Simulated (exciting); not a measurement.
# TlF: the Tl L₃ edge from the Bethe–Salpeter equation, part 2 of 3

Aim: the Tl L₃ absorption edge of TlF with the electron–hole interaction treated explicitly, and what each term of the kernel does.

exciting sodium; X-ray absorption, core-level Bethe-Salpeter equation, exchange and statically screened direct term, Tamm-Dancoff, all-electron LAPW+lo LDA.

So far. Step 3 (A richer basis for the empty states): Against the first ground state the total energy moves by -7 meV an atom and the gap by -0.01 eV.

The database entry behind the starting cell is an old determination (1935), so it need not match the best structure at ambient conditions.

### Step 4. Screening, kernels and BSE for Tl atom 1

The absorber has 2 F at 2.59 Å, 2 F at 2.75 Å and 2 F at 3.04 Å (distorted octahedral, site symmetry mmm).

The input, input.xml:

```
<input>
  <title>TlF</title>
  <structure speciespath="." autormt="false" epslat="1.0e-5">
    <crystal>
      <basevect>0.0000000000 5.1920225265 5.7447674178</basevect>
      <basevect>4.8943906619 0.0000000000 5.7447674178</basevect>
      <basevect>4.8943906619 5.1920225265 0.0000000000</basevect>
    </crystal>
    <species speciesfile="Tl.xml" rmt="2.300">
      <atom coord="0.0000000000 0.0000000000 0.0000000000"/>
    </species>
    <species speciesfile="F.xml" rmt="2.300">
      <atom coord="0.5000000000 0.5000000000 0.5000000000"/>
    </species>
  </structure>
  <groundstate do="skip" xctype="LDA_PW" ngridk="4 4 4" rgkmax="7" gmaxvr="14" nempty="8" swidth="0.001" maxscl="100" epsengy="1e-5"/>
  <xs xstype="BSE" ngridk="4 4 4" ngridq="4 4 4" vkloff="0.097 0.273 0.493" rgkmax="7" nempty="21" gqmax="3" lmaxapwwf="5" lmaxemat="3" broad="0.10400" tevout="true">
    <energywindow intv="459.796 461.413" points="439"/>
    <screening screentype="full" nempty="39"/>
    <BSE xas="true" xasspecies="1" xasatom="1" xasedge="L3" bsetype="singlet" nstlxas="1 17"/>
    <qpointset>
      <qpoint>0 0 0</qpoint>
    </qpointset>
    <plan>
      <doonly task="xsgeneigvec"/>
      <doonly task="writepmatxs"/>
      <doonly task="scrgeneigvec"/>
      <doonly task="scrwritepmat"/>
      <doonly task="screen"/>
      <doonly task="scrcoulint"/>
    </plan>
  </xs>
</input>
```

The input, input.xml for the exchange start (cutoff and plan only):

```
  gqmax="2"
  <plan>
    <doonly task="exccoulint"/>
  </plan>
```

The input, input.xml for the last start (plan only):

```
  <plan>
    <doonly task="bse"/>
  </plan>
```

Started as:

```console
$ OMP_NUM_THREADS=1 mpirun -n 2 exciting
$ OMP_NUM_THREADS=1 mpirun -n 2 exciting
$ OMP_NUM_THREADS=2 exciting
```

Numbers of over 12 decimals in the logs are rounded to 6 here.

The program printed:

```text
| EXCITING SODIUM started for task xsgeneigvec ( 301)                          =
One-shot GS runs for BSE calculations
One-shot GS runs for k+qmt/2 grids
Info(xsgeneigvec): Generating eigenvectors for Q-point      1
Info(xsgeneigvec): Generation of eigenvectors finished
| EXCITING SODIUM started for task writepmatxs ( 320)                          =
Info(writepmatxs): Momentum matrix elements finished
| EXCITING SODIUM started for task scrgeneigvec ( 401)                         =
One-shot GS runs for BSE calculations
One-shot GS runs for k+qmt/2 grids
Info(xsgeneigvec): Generating eigenvectors for Q-point      1
Using screening GS parameters.
Info(xsgeneigvec): Generation of eigenvectors finished
| EXCITING SODIUM started for task scrwritepmat ( 420)                         =
Info(writepmatxs): Momentum matrix elements finished
Info(scrwritepmat): Momentum matrix elements for screening finished
| EXCITING SODIUM started for task screen ( 430)                               =
Info(screenlauncher): Calculating screening for unshifted q-grid.
Info(screenlauncher): Number of q points:      18
Info(screenlauncher): lowest (partially)  unoccupied state:     14
Info(screenlauncher): highest (partially) occupied state  :     13
Info(screenlauncher): number of occupied states considered:   13
Info(screenlauncher): number of unoccupied states considered:   40
Info(screenlauncher): Starting loop over q-points
Info(screenlauncher): Screening for unshifted q-grid finished
Info(screenlauncher): Screening finished
| EXCITING SODIUM started for task scrcoulint ( 440)                           =
Info(scrcoulintlauncher): Setting up screened Coulomb interaction matrix W.
Info(scrcoulintlauncher): Using momentum transfer vectors from list :   1 to  1
Info(scrcoulintlauncher): Calculating screened Coulomb interaction matrix W
Info(scrcoulintlauncher): Momentum transfer list index: iqmt=  1
Info(scrcoulintlauncher): Momentum transfer: vqmtl=   0.000   0.000   0.000
Info(scrcoulintlauncher): Calculating RR block of W
Info(scrcoulint): Inspecting occupations...
Info(setranges_modxs): Number of non-reduced k-points:       64
Info(setranges_modxs): Number of states considered:       35
Info(setranges_modxs): Number of (partially) occupied states:       62
Info(setranges_modxs): Highest (partially) occupied states:       13
Info(setranges_modxs): Number of (partially) unoccupied states:       22
Info(setranges_modxs): Lowest (partially) unoccupied states:       14
Info(scrcoulint): Selecting transitions...
Info(select_transitions): Inspecting transitions in the  band interval:
  lowest occupied state:   7
  highest occupied state:  10
  lowest unoccupied state:  14
  highest unoccupied state:  30
  Opening gap with a scissor of:      0.000/H      0.000/eV
Info(select_transitions): Number of participating transitions:    4352
Info(scrcoulint): Size of file SCCLI will be about     0.143318 GB
Info(scrcoulint): Using q-grid
Info(scrcoulint): Number of reduced q-points:     18
Info(scrcoulint): Number of non-reduced q-points:     64
Info(scrcoulint): Calculating W(G1,G2,qr) fourier coefficients
Info(scrcoulint): Calculating W matrix elements
Info(scrcoulintlauncher): Screened coulomb interaction finished for iqmt=   1
| EXCITING SODIUM started for task exccoulint ( 441)                           =
Info(exccoulintlauncher): Setting up exchange interaction matrix V.
Info(exccoulintlauncher): Using momentum transfer vectors from list :   1 to  1
Info(exccoulintlauncher):Calculating exchange interaction matrix V
Info(exccoulintlauncher): Momentum transfer list index: iqmt=  1
Info(exccoulintlauncher): Momentum transfer: vqmtl=   0.000   0.000   0.000
Info(exccoulintlauncher): Calculating RR block of V
Info(exccoulint): Inspecting occupations...
Info(setranges_modxs): Number of non-reduced k-points:       64
Info(setranges_modxs): Number of states considered:       35
Info(setranges_modxs): Number of (partially) occupied states:       62
Info(setranges_modxs): Highest (partially) occupied states:       13
Info(setranges_modxs): Number of (partially) unoccupied states:       22
Info(setranges_modxs): Lowest (partially) unoccupied states:       14
Info(exccoulint): Selecting transitions...
Info(select_transitions): Inspecting transitions in the  band interval:
  lowest occupied state:   7
  highest occupied state:  10
  lowest unoccupied state:  14
  highest unoccupied state:  30
  Opening gap with a scissor of:      0.000/H      0.000/eV
Info(select_transitions): Number of participating transitions:    4352
Info(exccoulint): Size of file EXCLI will be about     0.143318 GB
Info(exccoulint): Generating plane wave matrix elements for momentum transfer iqmt=   1
  Timing (in seconds)	   :     852.701
Info(exccoulint): Generating V matrix elements
Info(exccoulint): Zeroing Coulomb potential at G+qmt index:  1
Info(exccoulintlauncher): Exchange interaction finished for iqmt=   1
| EXCITING SODIUM started for task bse ( 445)                                  =
Info(bselauncher): Init time:    2.928166
Info(bselauncher): Setting up and diagonalizing BSE Hamiltonian.
Info(bselauncher): Using momentum transfer vectors from list :   1 to  1
Info(bselauncher): Distributing qmt-points over   1 processes.
Info(bselauncher): BSE type: singlet
Info(bselauncher): Momentum transfer list index: iqmt=  1
Info(bselauncher): Momentum transfer: vqmtl=   0.000   0.000   0.000
Info(bse): Inspecting occupations...
Info(setranges_modxs): Number of non-reduced k-points:       64
Info(setranges_modxs): Number of states considered:       35
Info(setranges_modxs): Number of (partially) occupied states:       62
Info(setranges_modxs): Highest (partially) occupied states:       13
Info(setranges_modxs): Number of (partially) unoccupied states:       22
Info(setranges_modxs): Lowest (partially) unoccupied states:       14
Info(select_transitions): Inspecting transitions in the  band interval:
  lowest occupied state:   7
  highest occupied state:  10
  lowest unoccupied state:  14
  highest unoccupied state:  30
  Opening gap with a scissor of:      0.000/H      0.000/eV
Info(select_transitions): Number of participating transitions:    4352
Info(bse): Selecting transitions...
Info(bse):bsegap (eV): 12524.103481
Info(bse): Assembling BSE matrix
  RR/RA blocks of global BSE-Hamiltonian:
  Size of the Hamiltonian:    4352
  Number of k-points:      64
  Distributing matrix to   1 processes
  Local matrix shape   4352 x  4352
Info(bse): max local RAM needed for BSE matrices ~     0.282227 GB
Info(setup_bse_block): Setting up RR part of hamiltonian
Info(setup_bse_block): Singlet spin state
Info(bse): Diagonalizing RR Hamiltonian (TDA)
Info(bse): Invoking Lapack routine ZHEEVR
      4352 eigen solutions found in the interval:
         i1=       1 i2=    4352
Info(bse): Writing excition energies and oscillator strengths to text file.
Info(makespectrum_dist): Making spectrum using formula for coupling with time reversed AR basis.
Info(makespectrum_dist): Using formalism for vanishing momentum transfer.
Info(writederived): Writing quantities derived from the macroscopic dielectric function.
Info(bselauncher): Spectrum finished for iqmt=  1
Info(bselauncher): All done for BSE type singlet
```

Elapsed: 37 min, on 2 MPI ranks of Intel Xeon at 2.50GHz (Skylake/Cascade Lake), shared host.

Wall time by task: xsgeneigvec 15 s, writepmatxs 51 s, scrgeneigvec 8.9 s, scrwritepmat 7 s, screen 7 min, scrcoulint 9.9 min, exccoulint 14 min, bse 4.7 min.

The Tl L₃ spectrum of Tl atom 1 (energy from the Kohn–Sham onset, core level to the lowest empty state found on the meshes used, 12523.69 eV; the ground-state mesh sets it, and the shifted mesh has its lowest transition 0.41 eV above it; Im ε scaled to the maximum of the singlet run; cut below the end of the band set):

```tsv
E (eV)	isotropic	ε ∥ a	ε ∥ b	ε ∥ c
-12.0	0.03	0.03	0.03	0.03
-11.5	0.04	0.04	0.04	0.04
-11.0	0.04	0.04	0.04	0.04
-10.5	0.04	0.04	0.04	0.04
-10.0	0.04	0.04	0.04	0.04
-9.5	0.04	0.04	0.04	0.04
-9.0	0.05	0.05	0.05	0.05
-8.5	0.05	0.05	0.05	0.05
-8.0	0.05	0.05	0.05	0.05
-7.5	0.05	0.05	0.05	0.05
-7.0	0.06	0.06	0.06	0.06
-6.5	0.06	0.06	0.06	0.06
-6.0	0.07	0.07	0.07	0.07
-5.5	0.07	0.07	0.07	0.07
-5.0	0.08	0.08	0.08	0.08
-4.5	0.08	0.08	0.08	0.08
-4.0	0.09	0.09	0.09	0.09
-3.5	0.10	0.10	0.10	0.10
-3.0	0.11	0.11	0.11	0.11
-2.5	0.12	0.12	0.12	0.12
-2.0	0.13	0.13	0.13	0.13
-1.5	0.15	0.14	0.15	0.15
-1.0	0.16	0.16	0.17	0.17
-0.5	0.18	0.18	0.19	0.19
0.0	0.21	0.20	0.21	0.21
0.5	0.23	0.23	0.23	0.23
1.0	0.26	0.25	0.26	0.26
1.5	0.28	0.28	0.29	0.29
2.0	0.31	0.30	0.31	0.31
2.5	0.34	0.33	0.34	0.34
3.0	0.37	0.36	0.37	0.37
3.5	0.39	0.39	0.40	0.40
4.0	0.43	0.41	0.43	0.43
4.5	0.46	0.44	0.46	0.47
5.0	0.50	0.48	0.50	0.51
5.5	0.54	0.52	0.54	0.56
6.0	0.59	0.57	0.59	0.61
6.5	0.64	0.62	0.64	0.66
7.0	0.70	0.68	0.70	0.71
7.5	0.76	0.75	0.76	0.77
8.0	0.82	0.81	0.82	0.82
8.5	0.87	0.87	0.88	0.86
9.0	0.92	0.92	0.93	0.91
9.5	0.96	0.96	0.97	0.94
10.0	0.98	0.99	1.00	0.96
10.5	1.00	1.01	1.01	0.98
11.0	1.00	1.01	1.01	0.98
11.5	0.99	1.00	1.00	0.96
12.0	0.97	0.99	0.97	0.94
12.5	0.94	0.96	0.94	0.91
13.0	0.91	0.94	0.91	0.88
13.5	0.88	0.91	0.89	0.84
14.0	0.85	0.88	0.86	0.81
14.5	0.82	0.86	0.83	0.78
15.0	0.79	0.83	0.80	0.75
15.5	0.77	0.80	0.77	0.73
16.0	0.74	0.78	0.74	0.71
16.5	0.72	0.76	0.72	0.69
17.0	0.71	0.75	0.71	0.68
17.5	0.71	0.74	0.70	0.67
18.0	0.71	0.75	0.71	0.67
18.5	0.71	0.75	0.71	0.67
19.0	0.72	0.76	0.72	0.68
19.5	0.72	0.76	0.73	0.68
20.0	0.72	0.76	0.73	0.69
20.5	0.72	0.74	0.72	0.69
```

Maxima (height): 10.7 eV (1.00) and 19.8 eV (0.72).

The Hamiltonian has 4352 rows. The lowest groups of eigenvalues and the brightest ones, on the scale above (the program counts from the shifted mesh's onset, 0.41 eV higher). Core spinors bring spin-forbidden partners, so dark means forbidden by spin or by symmetry, and the shifted mesh splits states that symmetry would keep together:

```tsv
energy (eV)	states within 10 meV	relative strength
-0.868	4	1.3e-4
-0.512	4	0.0016
-0.297	4	0.0019
-0.022	4	0.0039
0.118	4	0.026
0.192	4	0.033
1.599	8	0.065
7.328	4	0.84
8.089	4	1.00
9.607	4	0.56
9.802	8	0.69
10.334	4	0.54
10.446	4	0.73
10.814	8	0.82
```

### Step 5. Independent particles

input.xml: that of step 4 with these lines changed.

```diff
@@ -19,3 +19,3 @@
     <screening screentype="full" nempty="39"/>
-    <BSE xas="true" xasspecies="1" xasatom="1" xasedge="L3" bsetype="singlet" nstlxas="1 17"/>
+    <BSE xas="true" xasspecies="1" xasatom="1" xasedge="L3" bsetype="IP" nstlxas="1 17"/>
     <qpointset>
@@ -24,8 +24,3 @@
     <plan>
-      <doonly task="xsgeneigvec"/>
-      <doonly task="writepmatxs"/>
-      <doonly task="scrgeneigvec"/>
-      <doonly task="scrwritepmat"/>
-      <doonly task="screen"/>
-      <doonly task="scrcoulint"/>
+      <doonly task="bse"/>
     </plan>
```

Started as:

```console
$ OMP_NUM_THREADS=2 exciting
```

The program printed:

```text
| EXCITING SODIUM started for task bse ( 445)                                  =
Info(bselauncher): Init time:    3.224877
Info(bselauncher): Setting up and diagonalizing BSE Hamiltonian.
Info(bselauncher): Using momentum transfer vectors from list :   1 to  1
Info(bselauncher): Distributing qmt-points over   1 processes.
Info(bselauncher): BSE type: IP
Info(bselauncher): Momentum transfer list index: iqmt=  1
Info(bselauncher): Momentum transfer: vqmtl=   0.000   0.000   0.000
Info(bse): Inspecting occupations...
Info(setranges_modxs): Number of non-reduced k-points:       64
[...]
highest unoccupied state:  30
  Opening gap with a scissor of:      0.000/H      0.000/eV
Info(select_transitions): Number of participating transitions:    4352
Info(bse): Selecting transitions...
Info(bse):bsegap (eV): 12524.103481
Info(bse): IP requested, nothing much to do
Info(bse): Writing excition energies and oscillator strengths to text file.
Info(makespectrum_dist): Making spectrum using formula for coupling with time reversed AR basis.
Info(makespectrum_dist): Using formalism for vanishing momentum transfer.
Info(writederived): Writing quantities derived from the macroscopic dielectric function.
Info(bselauncher): Spectrum finished for iqmt=  1
Info(bselauncher): All done for BSE type IP
```

It took 6 s on 2 threads.

Maxima (height): 14.3 eV (0.88); the curve is highest at the end of the window. Against the singlet run the r.m.s. difference is 30 %. Moving the earlier curve by +3.8 eV leaves 9 %. The highest maximum lies at 14.3 eV (0.88), against 10.7 eV (1.00).

### Step 6. Exchange alone

input.xml: that of step 5 with these lines changed.

```diff
@@ -19,3 +19,3 @@
     <screening screentype="full" nempty="39"/>
-    <BSE xas="true" xasspecies="1" xasatom="1" xasedge="L3" bsetype="IP" nstlxas="1 17"/>
+    <BSE xas="true" xasspecies="1" xasatom="1" xasedge="L3" bsetype="RPA" nstlxas="1 17"/>
     <qpointset>
```

Started as:

```console
$ OMP_NUM_THREADS=2 exciting
```

The program printed:

```text
| EXCITING SODIUM started for task bse ( 445)                                  =
Info(bselauncher): Init time:    3.259865
Info(bselauncher): Setting up and diagonalizing BSE Hamiltonian.
Info(bselauncher): Using momentum transfer vectors from list :   1 to  1
Info(bselauncher): Distributing qmt-points over   1 processes.
Info(bselauncher): BSE type: RPA
Info(bselauncher): Momentum transfer list index: iqmt=  1
Info(bselauncher): Momentum transfer: vqmtl=   0.000   0.000   0.000
Info(bse): Inspecting occupations...
Info(setranges_modxs): Number of non-reduced k-points:       64
[...]
Info(setup_bse_block): Setting up RR part of hamiltonian
Info(setup_bse_block): Using RPA approximation
Info(bse): Diagonalizing RR Hamiltonian (TDA)
Info(bse): Invoking Lapack routine ZHEEVR
      4352 eigen solutions found in the interval:
         i1=       1 i2=    4352
Info(bse): Writing excition energies and oscillator strengths to text file.
Info(makespectrum_dist): Making spectrum using formula for coupling with time reversed AR basis.
Info(makespectrum_dist): Using formalism for vanishing momentum transfer.
Info(writederived): Writing quantities derived from the macroscopic dielectric function.
Info(bselauncher): Spectrum finished for iqmt=  1
Info(bselauncher): All done for BSE type RPA
```

Elapsed: 4.4 min, on 2 threads.

Maxima (height): 14.3 eV (0.88); the curve is highest at the end of the window. The spectrum is that of the independent-particle run within 1 %.

[end of part 2 of 3]

[Banner, clock and machine lines of the logs are left out without a mark of their own.]

[Logs are printed without paths, hosts, clocks, repeated set-up lines and the standing remarks that a program may print on its own settings, such as how far it seeks lower states.]

[Hosts, paths, dates, database ids (printed as entryN), source tags and the programs' standing remarks are cut or masked in the printed files.]
